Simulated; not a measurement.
# Monolayer H-WS2: surface electronic structure, part 4 of 4

How far below the vacuum do the levels of monolayer H-WS2 lie, and where along the normal do they sit?

What experiments report for this system:
- Spin–orbit splitting, valence band splitting at K: 0.42 eV (k-resolved PEEM (microARPES), EDC fits; transferred single layer on hBN flake, annealed in UHV). “Imaging microscopic electronic contrasts at the interface of single-layer WS2 with oxide and boron nitride substrates”, 2019, arxiv:1903.10400.
- Band energy, valence band maximum at K above the local valence band maximum at Gamma: 0.2 eV (k-resolved PEEM (microARPES), EDC fits; transferred single layer; same offset found on SiO2, TiO2 and hBN; one value quoted for all three substrates (hBN, SiO2, TiO2); bands strongly broadened on the oxides). “Imaging microscopic electronic contrasts at the interface of single-layer WS2 with oxide and boron nitride substrates”, 2019, arxiv:1903.10400.
- Spin–orbit splitting, valence band splitting at K (approximate): 430 meV (ARPES; single layer exfoliated in UHV onto Au(111); Monolayer flake on Au(111), not freestanding; splitting read approximately from the ARPES spectra; measurement temperature not shown). “In Situ Exfoliation Method of Large‐Area 2D Materials”, 2023, pmc:10401183.

DFT, r2SCAN, plane-wave PAW, default files, scalar-relativistic (the session's first sound run).

So far, gap on the k-mesh (eV): step 2 (the crystal that the slab is cut from, r2SCAN) 1.43; step 3 (relaxation, r2SCAN) 1.87; step 4 (bands by layer, r2SCAN) 1.87; step 5 (with spin–orbit coupling, r2SCAN spin-orbit) 1.65.

**8. Spin texture**

This step: DFT, r2SCAN, plane-wave PAW, default files, with spin-orbit coupling.

With spinors each state has a spin direction, which spin-resolved photoemission measures; a small grid round the zone centre shows its winding.

Input file input.yaml:

```yaml
crystal:
  lattice:
    - [3.1829541698, 0.0, 0.0]
    - [-1.5914770849, 2.7565191702, 0.0]
    - [0.0, 0.0, 18.1191469069]
  atoms:
    - { symbol: S, position: [0.3333333331, 0.6666666669, 0.5859391334] }
    - { symbol: W, position: [-2.0e-10, 2.0e-10, 0.499995457] }
    - { symbol: S, position: [0.3333333331, 0.6666666669, 0.4140517806] }
kpoints:
  mp_grid: { grid: [12, 12, 1] }
  band_path:
    path:
      - [-0.1266457, -0.0463556, 0.0]
      - [-0.0949843, -0.0621863, 0.0]
      - [-0.0633229, -0.078017, 0.0]
      - [-0.0316614, -0.0938477, 0.0]
      - [0.0, -0.1096784, 0.0]
      - [0.0316614, -0.1255091, 0.0]
      # [... 73 more points ...]
      - [0.0949843, 0.0621863, 0.0]
      - [0.1266457, 0.0463556, 0.0]
    npoints: 1
scf:
  occupations: { method: fermi_dirac, width: 0.02 }
  n_extra_bands: 16
hamiltonian:
  xc: r2scan
  pseudopotentials: { kind: paw_fr }
output:
  forces: true
  write_potential: true
  volumetric_format: []
  fatbands: true
magnetization:
  noncollinear: true
  spin_orbit: true
```

Launch:

```
> dft run input.yaml --threads 2 --pin off --max-ram 4096MiB --backend cpu --events-out ev --progress --plain --runs-dir out
```

Numbers of over 12 decimals in the logs are rounded to 6 here.

The log of the run:

```text
[...]
Crystal: 3 atoms, lattice volume = 158.975 Å³
Basis set: ecut = 500 eV, 4057 PW (Γ), exchange–correlation on 96×96×540 points (64 copies of the dense FFT grid, shifted against one another)
Bands: 42, of which v1, the nominal top of the filled ones, is band 26 counted from 1 (25 counted from 0)
Symmetry: 12 space group operations + 12 with time reversal
[...]
k-points: 19 of 144 (time reversal used)
Projection manifold: j_resolved (fully-relativistic pseudo-atomic orbitals)
[...]
SCF iter   1: F=—  HF=-12186.830957 eV  |F-HF|=—  |Δ(HF+E_count)|=         —  Δρ=2.62e-2  dr2=1.11e0  dr2_τ=2.02e-2  dr2_m=0.00e0 (ungated)  ethr=3.10e-3  |M|=0.00e0 ∫|m|=0.00e0 μB  |m|>n=0.0e0 m-floor=0.0e0 τ_xc=0.0e0  β_m=0.30  ⟨swp⟩=12.2  Hψ=5720  notcnv=0  defer=51
[...]
SCF iter   9: F=-12186.765639 eV  HF=-12186.765639 eV  |F-HF|=1.60e-10  |Δ(HF+E_count)|=   1.65e-8  Δρ=7.67e-7  dr2=4.48e-10  dr2_τ=6.75e-11  dr2_m=0.00e0 (ungated)  ethr=1.78e-10  |M|=0.00e0 ∫|m|=0.00e0 μB  |m|>n=0.0e0 m-floor=0.0e0 τ_xc=0.0e0  ⟨swp⟩=9.8  Hψ=5196  notcnv=0
SCF 1 converged in 9 iterations: F = -12186.765639 eV  dr2 = 4.48e-10
[...]
SCF converged after 9 iterations
Magnetization: |M| = 0.0000 μB,  M = (+0.0000, +0.0000, +0.0000) μB
Absolute magnetization: 0.0000 μB (∫|m|)
  site 0: m = (+0.0000, +0.0000, +0.0000) μB, |m| = 0.0000 μB  (R = 0.99 Å)
  site 1: m = (+0.0000, +0.0000, +0.0000) μB, |m| = 0.0000 μB  (R = 0.99 Å)
  site 2: m = (+0.0000, +0.0000, +0.0000) μB, |m| = 0.0000 μB  (R = 0.99 Å)
Free energy (F): -12186.765639 eV
[...]
Internal energy: -12186.765639 eV  (E = F + TS)
E sigma→0 (E₀):  -12186.765639 eV
Fermi energy:    0.754151 eV
[...]
--- Forces (eV/Å), atoms counted from 1 ---
  atom   1  S      0.00000000    -0.00000000     0.02157864
  atom   2  W      0.00000000     0.00000000     0.00000000
  atom   3  S      0.00000000    -0.00000000    -0.02157864
  max |Σ_I F_I| component: 2.31e-18 eV/Å
--- Band table (eV; the first three rows and the last of 19) ---
  k-point 0: bands = [... 22 lower, -1.9594, -1.9594, -0.2326, -0.2326, 2.7201, 2.7201, 2.7522, 2.7522, ... 12 higher]
  k-point 1: bands = [... 22 lower, -1.8080, -1.8080, -0.3050, -0.3050, 2.5713, 2.5713, 2.7676, 2.7676, ... 12 higher]
  k-point 2: bands = [... 22 lower, -1.7761, -1.7761, -0.6022, -0.6022, 2.2375, 2.2375, 2.6636, 2.6636, ... 12 higher]
  k-point 18: bands = [... 22 lower, -2.8087, -2.7390, -0.5124, -0.0682, 1.5812, 1.6076, 3.3157, 3.3301, ... 12 higher]
```

Elapsed: 3.2 min, on 2 threads of Arm Neoverse V1, shared host; peak memory 1.2 GiB.

Numbers from this step:

| Quantity | Value |
| --- | --- |
| free energy | -12186.7656 eV |
| Fermi energy | 0.7542 eV |
| gap on the k-mesh | 1.649 eV |
| ionisation potential, upper face | 5.715 eV |
| upper vacuum level less the lowest empty level (Kohn–Sham affinity) | 4.066 eV |
| ionisation potential, lower face | 5.715 eV |

Band 25 along the map's middle row and column:

```
kx (1/Å)  ky (1/Å)  E (eV)   <σx>   <σy>   <σz>
    0.00     -0.25   -0.30  -0.36  -0.44  -0.79
    0.00     -0.19   -0.23   0.93  -0.31   0.04
    0.00     -0.12   -0.19   0.79  -0.58  -0.02
    0.00     -0.06   -0.17   0.11  -0.06  -0.95
   -0.25      0.00   -0.30   0.00   0.00  -0.97
   -0.19      0.00   -0.24   0.00   0.00  -0.96
   -0.12      0.00   -0.19   0.00   0.00  -0.96
   -0.06      0.00   -0.17   0.00   0.00   0.96
    0.00      0.00   -0.16   0.55   0.55   0.58
    0.06      0.00   -0.17   0.00   0.00  -0.96
    0.12      0.00   -0.19   0.00   0.00   0.96
    0.19      0.00   -0.24   0.00   0.00   0.96
    0.25      0.00   -0.30   0.00   0.00   0.97
    0.00      0.06   -0.17  -0.77  -0.55  -0.26
    0.00      0.12   -0.19  -0.42  -0.67   0.57
    0.00      0.19   -0.23  -0.15  -0.47  -0.83
    0.00      0.25   -0.30   0.61  -0.68   0.35
```

Over the map, band 25 has a mean tangential spin of +0.03, a mean radial spin of -0.01 and a mean |σz| of 0.91, mostly out of the plane. Bands are counted by energy, so a crossing mixes characters, and in degenerate pairs only the sum is defined.

**9. Other settings**

This step: DFT, r2SCAN, plane-wave PAW, default files, scalar-relativistic; changed: hamiltonian.pseudopotentials = {"kind": "paw", "source": "dft"}.

Some settings are changed to see whether the read-outs move.

Input file input.yaml:

```yaml
crystal:
  lattice:
    - [3.1829541698, 0.0, 0.0]
    - [-1.5914770849, 2.7565191702, 0.0]
    - [0.0, 0.0, 18.1191469069]
  atoms:
    - { symbol: S, position: [0.3333333331, 0.6666666669, 0.5859391334] }
    - { symbol: W, position: [-2.0e-10, 2.0e-10, 0.499995457] }
    - { symbol: S, position: [0.3333333331, 0.6666666669, 0.4140517806] }
kpoints:
  mp_grid: { grid: [12, 12, 1] }
scf:
  occupations: { method: fermi_dirac, width: 0.02 }
  n_extra_bands: 8
hamiltonian:
  xc: r2scan
  pseudopotentials: { kind: paw, source: dft }
output:
  forces: true
  write_potential: true
  volumetric_format: []
  dos:
    projected: true
    de: 0.05
    e_range: [-30, 12]
    method: { smearing: { sigma: 0.12, scheme: gaussian } }
```

The log of the run:

```text
[...]
Crystal: 3 atoms, lattice volume = 158.975 Å³
Basis set: ecut = 950 eV, 10453 PW (Γ), exchange–correlation on 144×144×864 points (64 copies of the dense FFT grid, shifted against one another)
Bands: 28, of which v1, the nominal top of the filled ones, is band 20 counted from 1 (19 counted from 0)
Symmetry: 12 space group operations
[...]
k-points: 19 of 144 (time reversal used)
[...]
SCF iter   9: F=-19706.463381 eV  HF=-19706.463381 eV  |F-HF|=1.16e-9  |Δ(HF+E_count)|=   6.42e-8  Δρ=1.86e-6  dr2=4.23e-9  dr2_τ=1.38e-9  ethr=2.50e-10  ⟨swp⟩=22.8  Hψ=5508  notcnv=0
SCF 1 converged in 9 iterations: F = -19706.463381 eV  dr2 = 4.23e-9
[...]
SCF converged after 9 iterations
Free energy (F): -19706.463381 eV
[...]
Internal energy: -19706.463381 eV  (E = F + TS)
E sigma→0 (E₀):  -19706.463381 eV
Fermi energy:    1.190837 eV
[...]
--- Forces (eV/Å), atoms counted from 1 ---
  atom   1  S     -0.00000000    -0.00000000     0.03315184
  atom   2  W      0.00000000    -0.00000000     0.00000000
  atom   3  S     -0.00000000    -0.00000000    -0.03315184
  max |Σ_I F_I| component: 3.15e-16 eV/Å
--- Band table (eV; the first three rows and the last of 19) ---
  k-point 0: bands = [... 16 lower, -1.9632, -1.5492, -1.5492, 0.2584, 3.3190, 3.3190, 3.4827, 3.4827, ... 4 higher]
  k-point 1: bands = [... 16 lower, -2.4206, -1.7333, -1.2958, 0.1892, 3.2186, 3.2406, 3.3751, 3.5411, ... 4 higher]
  k-point 2: bands = [... 16 lower, -2.4068, -2.1650, -1.2532, -0.1035, 2.8289, 3.1412, 3.2911, 4.0552, ... 4 higher]
  k-point 18: bands = [... 16 lower, -3.8527, -3.1638, -2.2531, 0.2183, 2.1296, 3.8645, 4.5474, 6.1412, ... 4 higher]
```

Run time: 36 s. Hardware: 2 threads; peak memory 1.7 GiB.

Numbers from this step:

- free energy: -19706.4634 eV
- Fermi energy: 1.191 eV
- gap on the k-mesh: 1.871 eV
- share of occupied states in no projected shell: 0.0072 of the occupied states in the window
- ionisation potential, upper face: 5.906 eV
- upper vacuum level less the lowest empty level (Kohn–Sham affinity): 4.035 eV
- ionisation potential, lower face: 5.906 eV

Side by side:

| quantity | this run | base run | difference |
| --- | --- | --- | --- |
| ionisation potential, upper face (eV) | 5.9059 | 5.9058 | 1.0e-4 |
| upper vacuum level less the lowest empty level (Kohn–Sham affinity) (eV) | 4.0347 | 4.0359 | -0.00120 |
| gap on the k-mesh (eV) | 1.8712 | 1.8699 | 0.00123 |

The ionisation potential, upper vacuum level less the lowest empty level (Kohn–Sham affinity) and gap on the k-mesh move by 0.00 eV at most against the base run, so this change doesn't matter for them.

**10. Outcome**

| Item | Value |
| --- | --- |
| ionisation potential | 5.91 eV |
| electron affinity (Kohn–Sham) | 4.04 eV |

**Reading.** The valence top of monolayer H-WS2 lies 5.91 eV below the vacuum and the lowest empty level 4.04 eV without spin–orbit coupling (5.71 and 4.07 eV with it). The gap on the path is indirect, from Γ to K; with spin–orbit coupling it is direct at K, 1.65 eV. The scalar-relativistic gap is 0.44 eV wider than in the crystal as given, the usual direction, since the bands that disperse along the stacking narrow in few sheets; relaxation of the sheet may add to it. At 1486.7 eV the valence spectrum has its highest listed peaks within 13 eV at 0.8 eV (W 5d), 2.3 eV (W 5d), 3.6 eV (W 5d), 4.6 eV (W 5d) and 5.8 eV (W 5d), and the deeper S 3s line at 13.3 eV is higher still. The shell named is the one with most of the intensity, cross sections included, not always the one with most states there. With spin-orbit coupling on, the ionisation potential moves from 5.91 to 5.71 eV. Against experiment, the spin–orbit splitting of the valence top at K is 0.44 eV here and 0.42 eV measured (“Imaging microscopic electronic contrasts at the interface of single-layer WS2 with oxide and boron nitride substrates”, 2019, arxiv:1903.10400), alike to 0.05 eV. Against experiment, the valence top at K less that at Γ, with spin–orbit coupling, is 0.16 eV here and 0.20 eV measured (“Imaging microscopic electronic contrasts at the interface of single-layer WS2 with oxide and boron nitride substrates”, 2019, arxiv:1903.10400), alike to 0.05 eV. The measured sheets lay on substrates, which the free-standing cell leaves out. The affinity uses the Kohn–Sham gap, which is too small, so the true affinity is lower and the true ionisation potential usually higher.

[Logs are printed without paths, hosts, clocks, repeated set-up lines and the standing remarks that a program may print on its own settings, such as how far it seeks lower states.]

[Hosts, paths, dates, database ids (printed as entryN), source tags and the programs' standing remarks are cut or masked in the printed files.]

[Maps of the electrostatic potential energy from the program leave out the sawtooth potential of an applied field or a dipole correction, so their vacuum need not be flat; work functions include it.]
